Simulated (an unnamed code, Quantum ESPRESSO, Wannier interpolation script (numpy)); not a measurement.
# Spin Hall response of InRh, part 2 of 2

Wanted: a Wannier model of InRh with spin–orbit coupling and its spin Hall conductivity.

unnamed code; PBE with U = 3 eV on Rh, plane waves, spinors with spin–orbit coupling; Wannier interpolation.

So far. Step 2 (SCF on spinors): The run, held to time reversal, converged; its Fermi energy lies at 17.99 eV on this program's zero. Step 3 (Overlaps and projections): The run wrote the overlaps, projections and energies for the next step.

### Step 5. A changed input

Level of this step: Wannier interpolation of PBE+U plane-wave DFT on spinors with spin-orbit coupling, PAW potentials; rigid bands, intrinsic parts (Wannier interpolation script (numpy)).

One choice of the model is changed to see whether the results hang on it: no averaging over the point group.

The input, berry.in:

```
seed = w
model = projections
fermi_energy = 17.99134
temperature = 100
threads = 2
electrons = 12
meshes = 32 32 32
outer_window = 7.6 55.44
frozen_window = 7.6 20.99
subspace_iterations = 15
spread_steps = 150
start = atomic
broadening = 0.2
symmetrise = false
reduce_mesh = false
bands_file = bands.tsv
path = 0 0 0  0 0.5 0  0.5 0.5 0  0 0 0  0.5 0.5 0.5  0 0.5 0
check_window = 1.5
```

Command:

```sh
$ python berry.py berry.in
```

What it wrote:

```text
Wannier interpolation of Berry-phase quantities

 bands 84, functions 26, k-points 64 (4 4 4), neighbours 6
 states in the outer window: 56 to 64; frozen: 12 to 16
 subspace: Omega_I = 22.7439 A^2 after 15 iterations; least singular value of the projections 8.73e-02; spread descent 29 steps; share on the trial orbitals 0.9828
 total spread 36.9050 A^2
   n      centre (A)                     spread (A^2)
   1    1.5980    1.5980    1.5980     1.4944
   2    1.5980    1.5980    1.5980     1.4944
   3    1.5980    1.5980    1.5980     1.6322
   4    1.5980    1.5980    1.5980     1.6322
   5    1.5980    1.5980    1.5980     1.6323
   6    1.5980    1.5980    1.5980     1.6323
[...]
sums are averaged over 1 operations of the point group (0 with time reversal)
 Fermi level of the model for 12 electrons at 100 K: 17.9181 eV (-73 meV from the typed one)

 bands on the path within 1.5 eV of the Fermi level: miss against the run's own, r.m.s. 53.2 meV, largest 239 meV (312 levels)
 model ready after 12 s

 anomalous Hall conductivity at the Fermi level (S/cm)
   mesh            T = 0: yz          zx          xy    |  T: yz          zx          xy       seconds   points summed
   32   32   32          0.0         0.0         0.0  |         0.0         0.0         0.0      16.6     32768
 mesh 32 32 32: spin Hall z:xy x:yz y:zx     180.9     182.6     176.7; orbital     745.5     708.4     705.5; Nernst   0.000   0.000   0.000
 largest part removed by the averaging on the shifted mesh 32 32 32 (noise of model and mesh): ahc 0, shc 0, ohc 0

 at the Fermi level, T = 100 K: states below 11.999, density of states 2.040 /eV a cell
[...]
plasma energies xx yy zz (eV):    5.246    5.021    4.974
[...]
spin Hall conductivity ((hbar/e) S/cm); rows current, columns field
   x        -0.1       -0.7       -0.6
             0.2       -0.1      182.6
             0.1     -180.3       -0.1
   y         0.0        0.0     -177.1
             0.4        0.0        0.3
           176.7       -0.2        0.0
   z         0.0      180.9        0.3
          -182.4        0.0       -0.3
            -0.2        0.5        0.0
 orbital (atom-centred) Hall conductivity ((hbar/e) S/cm); rows current, columns field
   x         1.0       -0.8       -0.6
            -0.2       -1.8      708.4
             0.0     -738.5        1.4
   y         0.4        1.7     -720.2
             1.6       -0.2       -0.1
           705.5       -0.2       -0.5
   z         0.2      745.5       -0.9
          -704.5        0.0        0.4
             1.3        0.1       -0.2
[...]
done after 29 s
```

Run time: 29 s. Hardware: 2 threads of Arm Neoverse V2, shared host; peak memory 0.26 GiB; 55 s of CPU time.

This step gave:

- gauge-invariant spread: 22.74 Å²
- miss along the path near the Fermi energy, r.m.s.: 0.05318 eV
- miss along the path near the Fermi energy, largest: 0.2386 eV
- total spread: 36.91 Å²

The miss along the path goes from 53 to 53 meV r.m.s. That is beyond the limits, so its sums don't count.

### Step 6. Another try

One choice of the model is changed to see whether the results hang on it: a higher frozen window.

The input, berry.in:

```
seed = w
model = projections
fermi_energy = 17.99134
temperature = 100
threads = 2
electrons = 12
meshes = 32 32 32  64 64 64
reduce_mesh = true
outer_window = 7.6 55.44
subspace_iterations = 15
spread_steps = 150
start = atomic
broadening = 0.2
frozen_window = 7.6 23.99
bands_file = bands.tsv
path = 0 0 0  0 0.5 0  0.5 0.5 0  0 0 0  0.5 0.5 0.5  0 0.5 0
check_window = 1.5
```

Command:

```sh
$ python berry.py berry.in
```

What it wrote:

```text
Wannier interpolation of Berry-phase quantities

 bands 84, functions 26, k-points 64 (4 4 4), neighbours 6
 states in the outer window: 56 to 64; frozen: 14 to 24
 subspace: Omega_I = 23.7713 A^2 after 15 iterations; least singular value of the projections 8.73e-02; spread descent 42 steps; share on the trial orbitals 0.9867
 total spread 38.5079 A^2
   n      centre (A)                     spread (A^2)
   1    1.5980    1.5980    1.5980     1.6297
   2    1.5980    1.5980    1.5980     1.6297
   3    1.5980    1.5980    1.5980     1.7645
   4    1.5980    1.5980    1.5980     1.7645
   5    1.5980    1.5980    1.5980     1.7646
   6    1.5980    1.5980    1.5980     1.7646
[...]
sums are averaged over 96 operations of the point group (48 with time reversal)
 Fermi level of the model for 12 electrons at 100 K: 17.9265 eV (-65 meV from the typed one)

 bands on the path within 1.5 eV of the Fermi level: miss against the run's own, r.m.s. 47.1 meV, largest 268 meV (314 levels)
 model ready after 4 s

 anomalous Hall conductivity at the Fermi level (S/cm)
   mesh            T = 0: yz          zx          xy    |  T: yz          zx          xy       seconds   points summed
   32   32   32          0.0         0.0         0.0  |         0.0         0.0         0.0      17.1     32768
   64   64   64          0.0         0.0         0.0  |         0.0         0.0         0.0       5.5     10560
 mesh 32 32 32: spin Hall z:xy x:yz y:zx     174.7     174.7     174.7; orbital     824.5     824.5     824.5; Nernst   0.000   0.000   0.000
 mesh 64 64 64: spin Hall z:xy x:yz y:zx     170.9     170.9     170.9; orbital     801.7     801.7     801.7; Nernst   0.000   0.000   0.000
 largest part removed by the averaging on the shifted mesh 32 32 32 (noise of model and mesh): ahc 0, shc 13, ohc 20

 at the Fermi level, T = 100 K: states below 12.001, density of states 1.929 /eV a cell
[...]
plasma energies xx yy zz (eV):    5.012    5.012    5.012
[...]
spin Hall conductivity ((hbar/e) S/cm); rows current, columns field
   x         0.0        0.0        0.0
             0.0        0.0      170.9
             0.0     -170.9        0.0
   y         0.0        0.0     -170.9
             0.0        0.0        0.0
           170.9        0.0        0.0
   z         0.0      170.9        0.0
          -170.9        0.0        0.0
             0.0        0.0        0.0
 orbital (atom-centred) Hall conductivity ((hbar/e) S/cm); rows current, columns field
   x         0.0        0.0        0.0
             0.0        0.0      801.7
             0.0     -801.7        0.0
   y         0.0        0.0     -801.7
             0.0        0.0        0.0
           801.7        0.0        0.0
   z         0.0      801.7        0.0
          -801.7        0.0        0.0
             0.0        0.0        0.0
[...]
done after 27 s
```

Run time: 27 s. Hardware: 2 threads; peak memory 0.26 GiB; 50 s of CPU time.

Numbers from this step:

```yaml
gauge_invariant_spread: 23.77 Å²
miss_along_the_path_near_the_fermi_energy_r_m_s: 0.04708 eV
miss_along_the_path_near_the_fermi_energy_largest: 0.2681 eV
total_spread: 38.51 Å²
```

On the same mesh the spin Hall value goes from 179 to 171 (hbar/e) S/cm, a change of 4.7 %, so on this mesh it hardly hangs on this choice.

### Step 7. Outcome

```yaml
hall_conductivities: none obtained
```

In words: No Hall value is taken from this chain: the model missed its limits, as told above.

[Logs and program files are shortened in this print: banners, set-up blocks, solver, clock and traceback lines can be left out without a mark of their own.]

[Logs are printed without paths, hosts, clocks, repeated set-up lines and the standing remarks that a program may print on its own settings, such as how far it seeks lower states.]

[Hosts, paths, dates, database ids (printed as entryN), source tags and the programs' standing remarks are cut or masked in the printed files.]

[Where a cell is said to come from a database of computed structures, the database is the Materials Project.]

[Lattice constants of own cells that a recipe calls measured were typed without a cited source.]

[This study's Quantum ESPRESSO runs used version 7.5.]
